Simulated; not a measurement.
# Mo_Al (−1) in a 80-atom cell of Al2O3 (R-3c), part 2 of 2

Wanted: the geometry of Mo_Al at charge −1 in Al2O3 (R-3c), and the states that it brings. We take a cell of 80 host atoms with 1 Al taken out and 1 Mo put in.

Plane-wave PAW DFT, PBEsol; relaxation and single points of a defect supercell at fixed charge in a uniform background.

So far: Set-up; Relaxing the atoms, PBEsol.

**3. Single point**

Level of this step: plane-wave PAW DFT, PBEsol; single point of a charged defect supercell on the structure relaxed with PBEsol; PAW set soft_1.

Defect states can disperse in a cell of this size, so the energy is taken again at a 2×2×2 shifted mesh, on the relaxed structure. This run also reports how far each state near the gap is spread.

The sampling is now a 2×2×2 shifted mesh.

qm1.point/input.yaml reads:

```yaml
crystal:
  checkpoint: "../qm1.relax_smeared.run"
  host: checkpoint
total_charge: -1
basis:
  ecutwfc: 420
  xc_grid: 2
hamiltonian:
  xc: pbesol
  pseudopotentials: { kind: paw, paw: { folder: soft_1 }, xc_functional: pbe }
kpoints:
  mp_grid: { grid: [2, 2, 2], shift: [0.5, 0.5, 0.5] }
scf:
  occupations: { method: fermi_dirac, width: 0.01 }
  max_iter: 80
output:
  forces: true
  eigenvalues: true
  charged_corrections:
    epsilon: [3.29, 3.29, 3.26]
    static_epsilon: [9.66, 9.66, 11.75]
    defect_position: [0.426023, 0.426023, 0.426023]
  eigenstates: { localisation: true }
  populations: true
  band_densities: [{ bands: [v1, v1] }, { bands: [c1, c1] }]
  write_density: true
  write_potential: true
  volumetric_format: npy
checkpoint:
  read: "../qm1.relax_smeared.run"
  write: "../qm1.point.run"
  compress: false
  write_wavefunctions: false
  write_every: 100000
```

Started as:

```sh
> dft run input.yaml --threads 4 --pin off --max-ram 15073MiB --backend cpu --events-out ev --progress --plain --runs-dir out
```

Numbers of over 12 decimals in the logs are rounded to 6 here.

The program printed:

```text
[...]
crystal.checkpoint: the structure is that of <dir>, a `relax` run, at its step 6: its result, under pbesol at a charge of -1 e; 80 atoms read, 0 with a starting moment; crystal.structure_sha256 for this input is
[...]
Crystal: 80 atoms, lattice volume = 684.717 Å³
Basis set: ecut = 420 eV, 13355 PW (Γ), exchange–correlation on 144×144×144 points (8 copies of the dense FFT grid, shifted against one another)
Bands: 278, of which v1, the nominal top of the filled ones, is band 198 counted from 1 (197 counted from 0)
Symmetry: 1 space group operations
[...]
k-points: 4 of 8 (time reversal used)
[...]
Stability of the state it starts from, as read at its close in the unpolarized treatment: not read negative (Ritz values of 1 − χ₀K, real part plus size of imaginary part, from 1.1 to 1.3, by its mixing steps under no symmetry)
[...]
iter 1 solved again at ethr=8.77e-6 eV; its pass at ethr=3.10e-3 eV (dr2=3.47e-2 eV) is discarded
[...]
SCF iter  18: F=-48184.640846 eV  HF=-48184.640846 eV  |F-HF|=2.27e-8  |Δ(HF+E_count)|=   1.91e-8  Δρ=1.99e-6  dr2=3.12e-8  ethr=2.53e-11  ⟨swp⟩=6.0  Hψ=5174  notcnv=0
SCF 1 converged in 18 iterations: F = -48184.640846 eV  dr2 = 3.12e-8
[...]
SCF converged after 18 iterations
Free energy (F): -48184.640846 eV
[...]
Internal energy: -48184.604801 eV  (E = F + TS)
E sigma→0 (E₀):  -48184.622823 eV
Entropy (-TS):   -0.036045 eV (-0.451 meV/atom)
Fermi energy:    12.797120 eV
[...]
--- Forces (eV/Å), atoms counted from 1 ---
  atom   1  Al    -0.00116007    -0.00035947     0.01085028
  atom   2  Mo    -0.00040219     0.00068338     0.01053554
  [... 15 atoms left out ...]
  atom  18  O     -0.00447992     0.01437463    -0.01781449
  [... 1 atom left out ...]
  atom  20  O     -0.02419583    -0.00773430     0.02217810
  [... 4 atoms left out ...]
  atom  25  O      0.01410994    -0.00323656    -0.01756780
  atom  26  O      0.00607446     0.02538457     0.02165822
  [... 6 atoms left out ...]
  atom  33  Al     0.01634327     0.00212551     0.01122901
  [... 13 atoms left out ...]
  atom  47  O     -0.00883102    -0.01089768    -0.01779543
  [... 1 atom left out ...]
  atom  49  O      0.01868928    -0.01763565     0.02151243
  [... 13 atoms left out ...]
  atom  63  Al    -0.00589701    -0.01465199     0.01236467
  [... 17 atoms left out ...]
  max |Σ_I F_I| component: 4.91e-5 eV/Å
[...]
F Makov-Payne    = n/a  (the rows are of the electrons' constant alone; dft place-levels tells what screens the charge)
[...]
--- Band table (eV) ---
[...]
[... further k-points left out ...]
--- Löwdin populations: 80 sites ---
  site symbol       q [e]
     0     Al      1.7734
     1     Mo     13.3417
  [... 15 atoms left out ...]
    17      O      6.7346
  [... 1 atom left out ...]
    19      O      6.7450
  [... 4 atoms left out ...]
    24      O      6.7346
    25      O      6.7451
  [... 6 atoms left out ...]
    32     Al      1.7659
  [... 13 atoms left out ...]
    46      O      6.7346
  [... 1 atom left out ...]
    48      O      6.7451
  [... 13 atoms left out ...]
    62     Al      1.7659
  [... 17 atoms left out ...]
  spilling = 0.007872 (of n_electrons = 396.000000)
--- Band densities, each state counted as filled ---
  window                                       electrons  max residual (eV)  cut levels
  bands: [v1, v1]                               2.000000             3.9e-9           0
  bands: [c1, c1]                               2.000000             3.9e-9           0
```

It took 88 s on 4 threads of Arm Neoverse V2, shared host; peak memory 3.6 GiB; 5.4 min of CPU time.

Under PBEsol at a 2×2×2 shifted mesh the largest force component on this structure is 0.03 eV/Å.

States next to the filling edge at the first k-point, on the run's own zero (eigenstates.tsv). The participation number counts the atoms that a state is spread over, of 80; bands count from 0.

```tsv
spin	band	energy (eV)	occupation	participation	largest share on	share
both	193	7.681	2.00	23.7	O25	0.10
both	194	7.809	2.00	29.7	O20	0.06
both	195	7.849	2.00	23.6	O20	0.08
both	196	12.781	1.68	2.3	Mo2	0.66
both	197	12.784	1.57	2.1	Mo2	0.68
both	198	12.792	1.25	2.1	Mo2	0.68
both	199	14.172	0.00	79.1	O16	0.01
both	200	15.639	0.00	78.0	O18	0.02
both	201	15.966	0.00	3.1	Mo2	0.56
both	202	15.976	0.00	3.1	Mo2	0.56
both	203	16.641	0.00	64.5	Al12	0.02
```

Valence electrons by atom (Löwdin), nearest atoms first, with the excess over far atoms of the same element, which can also hold differences between inequivalent host sites (the log counts sites from 0):

```tsv
atom	distance from the centre (Å)	electrons	excess
Mo2	0.05	13.342	-
O26	2.05	6.745	-0.033
O20	2.06	6.745	-0.033
O49	2.07	6.745	-0.033
O25	2.14	6.735	-0.044
O47	2.14	6.735	-0.044
O18	2.15	6.735	-0.044
Al1	2.64	1.773	0.021
```

Valence density in the ac plane at fractional y = 0.426, through the centre, with atoms of Mo and O and Al within 0.45 Å of it. It is the smooth field of the valence electrons, not physical close to the nuclei.

Ten steps, logarithmic in the rise over the least value, from '0' (0.0 e/Å³) to '9' (7.0 e/Å³), each cell a mean:
```
21111333321001111012333221011
22211345432000122112345431001
12211234543210122211345432100
21111123433222221111234433222
32111222222344431111122322344
64211344322346653111233222456
87422467642246886312456532357
87632368874225787522468753236
56542246875312456532358975213
23332124565310123321135775310
00111112344431001111113455320
00011222357764210011222233221
21112333368998521012343221011
22212344447999742112355431001
12211244445899863211345432100
21111123433577763211234433222
32101122222344543211122322344
64211233322345543211233222456
87521356542246775312456532357
88642357874235787522468753236
56542247886323577532358975213
23332124676421234432135776310
00111112355421011221113455320
00001222223321100011222233221
```
Columns run along a (10.3 Å), rows up along c (10.3 Å). Atoms in or near the plane, at fractional coordinates: Mo at (0.42, 0.43), O at (0.03, 0.22), O at (0.28, 0.13), Al at (0.43, 0.93), O at (0.03, 0.72), O at (0.26, 0.65), Al at (0.93, 0.43), O at (0.54, 0.20), O at (0.78, 0.13), Al at (0.93, 0.93), O at (0.53, 0.72), O at (0.78, 0.63).

Electrostatic potential energy in the ac plane at fractional y = 0.426, through the centre, with atoms of Mo and O and Al within 0.45 Å of it. With pseudopotentials it is smooth inside the atoms' cores, unlike the true potential.

Ten even steps from '_' (-26 eV) to '@' (14 eV), each cell a mean:
```
%%@@@@@@@@@@@@@@%%**++%%%%++**%%@@@@@@@@@@@@@@##++**%%**++
++%%@@@@@@@@%%%%%%##++%%@@@@++##@@@@@@@@@@%%%%%%****@@@@##
++##@@@@@@@@%%%%%%%%##++##%%++++%%@@@@@@%%%%##%%%%****%%##
++##%%@@@@%%##****##%%##**++++++%%@@@@@@%%****##%%%%**++++
##%%@@@@@@@@##**++**##%%%%######%%@@@@@@%%**++++##%%%%%%##
++%%@@@@@@@@%%##++++##%%%%++==##%%@@@@@@@@##**++**##%%##==
__--%%@@@@@@**--==####%%%%==__..**@@@@@@@@##****##%%%%##..
....++%%@@@@**..__--%%@@@@%%--__--##%%@@@@++....**%%@@@@**
%%**##%%%%@@%%++....##@@@@@@@@****%%%%%%@@##..__..%%@@@@@@
@@@@@@%%%%%%@@%%##**%%@@@@@@@@@@@@%%%%%%%%@@##--::##@@@@@@
@@@@@@@@@@@@@@@@%%##**##%%@@@@@@@@@@@@%%@@@@%%%%**##%%@@@@
@@@@@@@@@@@@@@@@%%==....--##@@@@@@@@@@@@@@@@%%##++++++**%%
%%@@@@@@@@@@@@@@%%==______..**@@@@@@@@@@@@@@%%##++**%%**++
++%%@@@@@@@@%%%%%%**__________**@@@@@@@@@@%%%%%%****@@@@##
++##@@@@@@@@%%%%%%%%++________--%%@@@@@@%%%%##%%%%****%%##
++##%%@@@@%%##****##%%**::____--##@@@@@@%%##**##%%%%**++++
##%%%%@@@@%%##++++**##%%%%**++##%%@@@@@@%%**++++##%%%%%%##
++%%@@@@@@@@%%##++++**%%%%####%%@@@@@@@@@@%%**++**##%%##==
__--%%@@@@@@%%****####%%%%++..--##@@@@@@@@##****####%%##..
....++%%@@@@##::__==%%@@@@##::__::##%%@@@@++....**%%@@@@**
%%**##%%%%@@%%==____++@@@@@@##==--##%%%%@@##..__..##@@@@@@
@@@@@@%%%%%%@@%%++::==%%@@@@@@@@%%%%%%%%@@@@##--::**@@@@@@
@@@@@@@@@@@@@@@@%%##**##%%@@@@@@@@@@@@@@@@@@@@%%**##%%@@@@
@@@@@@@@@@@@@@@@%%**++++++##@@@@@@@@@@@@@@@@%%##++++++**%%
```
Columns run along a (10.3 Å; values clipped at the 3rd and 97th percentile), rows up along c (10.3 Å). Atoms in or near the plane, at fractional coordinates: Mo at (0.42, 0.43), O at (0.03, 0.22), O at (0.28, 0.13), Al at (0.43, 0.93), O at (0.03, 0.72), O at (0.26, 0.65), Al at (0.93, 0.43), O at (0.54, 0.20), O at (0.78, 0.13), Al at (0.93, 0.93), O at (0.53, 0.72), O at (0.78, 0.63).

**4. Summary of results**

| Quantity | Value |
| --- | --- |
| charge | −1 |
| total moment | none, the run has no spin polarisation |
| energy over the lowest state of this charge, uncorrected | 0.66 eV |
| energy gained in the first finished relaxation of this state as set up | 4.85 eV, from the randomly displaced start |
| largest displacement from the ideal sites | 0.20 Å |
| neighbours of Mo2 | O 2.08, O 2.08, O 2.08, O 2.12, O 2.12, O 2.12 Å |
| correction by place-levels, image charge and alignment (PBEsol) | -0.05 eV |
| move of Mo2 off its site | 0.05 Å |
| states at the filling edge | filled in part |

**Reading.** At charge −1 the cell relaxes by 4.85 eV from its start (a figure that depends in part on that start) in its first finished relaxation; after the last one (PBEsol) atoms stand up to 0.20 Å from the ideal sites. place-levels (PBEsol) holds charge −1 at 2 μB (lowest), 0 μB (0.66 eV over the lowest) and 4 μB (1.69 eV over the lowest), and puts (0/−1) at 5.45 eV above the valence top, with a gap of 6.04 eV. Another run of this charge, with another spin or start, lies 0.66 eV lower under PBEsol at a 2×2×2 shifted mesh, so this is not the ground state. The energy fell by 4.854 eV from the randomly displaced start; against the sites as typed, O49 ends farthest off, by 0.20 Å, once the mean shift is taken out. Under PBEsol at a 2×2×2 shifted mesh, some levels at the filling edge are filled in part, under a smearing of 0.01 eV. Fixed occupations did not converge here, and a width of 0.01 eV did. Limits: PBEsol makes the gap too small and tends to spread out bound carriers.

[Logs are printed without paths, hosts, clocks, repeated set-up lines and the standing remarks that a program may print on its own settings, such as how far it seeks lower states.]

[Hosts, paths, dates, database ids (printed as entryN), source tags and the programs' standing remarks are cut or masked in the printed files.]

[A defect's name tells the site on which it was built; relaxed atoms can leave that site.]

[For some hosts the program warned that the k-mesh of the response run may be too coarse for force constants and the static dielectric constant; such warnings are not shown here.]
